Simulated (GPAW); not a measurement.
# Bands by layer and vacuum level of monolayer GaS, strain +5 %, part 3 of 3

Aim: the bands that angle-resolved photoemission would see on monolayer GaS, strain +5 %, and the vacuum level.

GPAW 26.7.0; DFT, PBEsol, PAW datasets of GPAW, plane waves, scalar-relativistic.

So far, gap on the k-mesh (eV): step 2 (relaxation) 1.48.

## Step 3: Bands by layer (continued)

Peaks of A(k,E) at the labelled points: for each region the eleven nearest the zero at most, each over 6 % of that point's highest, and the highest may be left out; weight and spread sum the levels within three half widths or 0.3 eV, so near peaks share levels. Peaks of the spectral function, the first 40 of 77 rows:

```tsv
point	weight on	E (eV)	A (1/eV)	weight near the peak	rms spread of levels (eV)
K	total	-6.81	3.225	1	0
K	total	-5.79	3.238	1	0
K	total	-4.25	3.386	1	0
K	total	-3.85	3.41	1	0
K	total	-2.29	3.32	1	0
K	total	-1.55	4.732	2	0.061
K	total	2.73	3.239	1	0
K	total	3.59	3.233	1	0
K	total	4.87	3.254	1	0
K	top	-6.81	1.022	0.316	0
K	top	-5.79	1.404	0.435	0
K	top	-4.25	1.404	0.413	0
K	top	-3.85	1.538	0.454	0
K	top	-2.29	1.22	0.368	0
K	top	-1.57	1.706	0.655	0.058
K	top	2.73	0.672	0.205	0
K	top	3.59	1.081	0.337	0
K	top	4.87	0.713	0.216	0
K	middle	-6.81	0.923	0.289	0
K	middle	-5.79	0.249	0.074	0
K	middle	-4.25	0.409	0.124	0
K	middle	-3.85	0.195	0.051	0
K	middle	-2.29	0.666	0.199	0
K	middle	-1.47	1.772	0.601	0.041
K	middle	2.73	1.692	0.528	0
K	middle	3.59	0.769	0.233	0
K	middle	4.87	1.699	0.529	0
Γ	total	-5.87	3.197	1	0
Γ	total	-3.09	3.227	1	0
Γ	total	-1.39	9.394	4	0.06
Γ	total	-0.15	3.28	1	0
Γ	total	1.47	3.23	1	0
Γ	total	2.65	3.24	1	0
Γ	total	4.53	6.4	2	0
Γ	top	-5.87	0.648	0.202	0
Γ	top	-3.09	1.266	0.391	0
Γ	top	-1.35	4.437	1.886	0.06
Γ	top	-0.15	1.228	0.372	0
Γ	top	1.47	1.387	0.43	0
Γ	top	2.65	1.376	0.425	0
```

From the valence-band maximum. Table of planar mean, electrostatic potential by z:

z (Å), planar mean, electrostatic potential (eV) and a bar from the least value:
```
      0.0        6.1 ##############################
      0.5        6.1 ##############################
      1.0        6.1 ##############################
      1.5        6.1 ##############################
      2.0        6.1 ##############################
      2.5        6.1 ##############################
      3.0        6.1 ##############################
      3.5        6.1 ##############################
      4.0        6.1 ##############################
      4.5        6.1 ##############################
      5.0        6.1 ##############################
      5.5        6.0 ##############################
      6.0        5.8 ##############################
      6.5        4.7 ############################
      7.0        0.0 #####################
      7.5      -12.2 ##
      8.0       -9.1 #######
      8.5       -9.2 #######
      9.0       -4.0 ##############
      9.5        1.9 ########################
     10.0        2.6 #########################
     10.5       -1.7 ##################
     11.0       -8.7 #######
     11.5       -8.3 ########
     12.0      -13.4 
     12.5       -3.1 ################
     13.0        3.9 ###########################
     13.5        5.6 #############################
     14.0        6.0 ##############################
     14.5        6.0 ##############################
     15.0        6.1 ##############################
     15.5        6.1 ##############################
     16.0        6.1 ##############################
     16.5        6.1 ##############################
     17.0        6.1 ##############################
     17.5        6.1 ##############################
     18.0        6.1 ##############################
     18.5        6.1 ##############################
     19.0        6.1 ##############################
     19.5        6.1 ##############################
```

The DOS has structure finer than the step of the table below, so its rows give means over 1 eV, whole bins alone (the curve runs from -14.5 to 5.43 eV). Peaks (eV: height): -12.1: 5.55, -5.9: 4.30, -3.3: 4.67, -1.8: 4.91, 2.8: 4.11, 4.7: 5.08, 5.2: 8.20.

DOS against E, zero at the valence-band maximum; means over each step:

E (eV), DOS (states/eV/cell) and a bar:
```
      -13       1.30 ##########
      -12       2.70 ####################
      -11       0.00 
      -10       0.00 
       -9       0.00 
       -8       0.00 
       -7       0.95 #######
       -6       1.93 ###############
       -5       0.60 #####
       -4       1.00 ########
       -3       3.36 #########################
       -2       3.96 ##############################
       -1       1.39 ###########
        0       0.80 ######
        1       0.01 
        2       0.86 #######
        3       2.98 #######################
        4       0.78 ######
```

Electrostatic potential energy averaged over the atom's compensation charge by atom:

```tsv
atom	electrostatic potential energy averaged over the atom's compensation charge (eV)
S1	-189
Ga2	-74
Ga3	-74
S4	-189
```

States with weight above 0.08 nearest the zero at K of the zone, within the window kept, -6.9 to 5.4 eV (levels that the program groups as degenerate share a row):

```tsv
E (eV)	weight, total	weight, top	weight, middle
-6.81	1.00	0.32	0.29
-5.79	1.00	0.43	0.07
-4.24	1.00	0.41	0.12
-3.85	1.00	0.45	0.05
-2.29	1.00	0.37	0.20
-1.58	1.00	0.43	0.08
-1.46	1.00	0.22	0.52
2.73	1.00	0.20	0.53
3.58	1.00	0.34	0.23
4.87	1.00	0.22	0.53
```

States with weight above 0.08 nearest the zero at Γ of the zone, within the window kept, -6.9 to 5.4 eV (levels that the program groups as degenerate share a row):

```tsv
E (eV)	weight, total	weight, top	weight, middle
-5.87	1.00	0.20	0.52
-3.08	1.00	0.39	0.14
-1.44	2.00	0.93	0.09
-1.32	2.00	0.95	0.05
-0.16	1.00	0.37	0.22
1.46	1.00	0.43	0.08
2.65	1.00	0.42	0.13
4.52	2.00	0.60	0.63
```

States with weight above 0.08 nearest the zero at M of the zone, within the window kept, -6.9 to 5.4 eV (levels that the program groups as degenerate share a row):

```tsv
E (eV)	weight, total	weight, top	weight, middle
-5.98	1.00	0.44	0.07
-3.07	1.00	0.30	0.33
-2.57	1.00	0.44	0.08
-2.33	1.00	0.47	0.04
-1.80	1.00	0.42	0.09
-1.25	1.00	0.27	0.41
2.06	1.00	0.32	0.30
2.24	1.00	0.40	0.12
4.56	1.00	0.34	0.23
4.71	1.00	0.33	0.32
```

The largest force component on a free atom is 0.010 eV/Å, so the atoms are at rest for these settings too.

## Step 4: Summary of results

```json
{
  "ionisation potential": "6.06 eV",
  "electron affinity (Kohn–Sham)": "4.60 eV"
}
```

What this shows: The valence top of monolayer GaS, strain +5 % lies 6.06 eV below the vacuum and the lowest empty level 4.60 eV. The gap on the path is indirect, from a point between K and Γ to Γ. The strain counts from the parent's lattice, not from this functional's own. The affinity uses the Kohn–Sham gap, which is too small, so the true affinity is lower and the true ionisation potential usually higher.

Wall times of the underlying runs (GPAW, PBEsol, GaS, 4 atoms, cutoff 420 eV), all on 2 MPI ranks of Intel Xeon at 2.80GHz (Skylake/Cascade Lake), shared host:

| run | k-mesh | wall time |
| --- | --- | --- |
| relaxation | 6×6×1 | 1.9 min |
| SCF and bands | 12×12×1 | 98 s |

[Logs are printed without paths, hosts, clocks, repeated set-up lines and the standing remarks that a program may print on its own settings, such as how far it seeks lower states.]

[Hosts, paths, dates, database ids (printed as entryN), source tags and the programs' standing remarks are cut or masked in the printed files.]

[Maps of the electrostatic potential energy from the unnamed code leave out the sawtooth potential of an applied field or a dipole correction, so their vacuum need not be flat; work functions include it.]
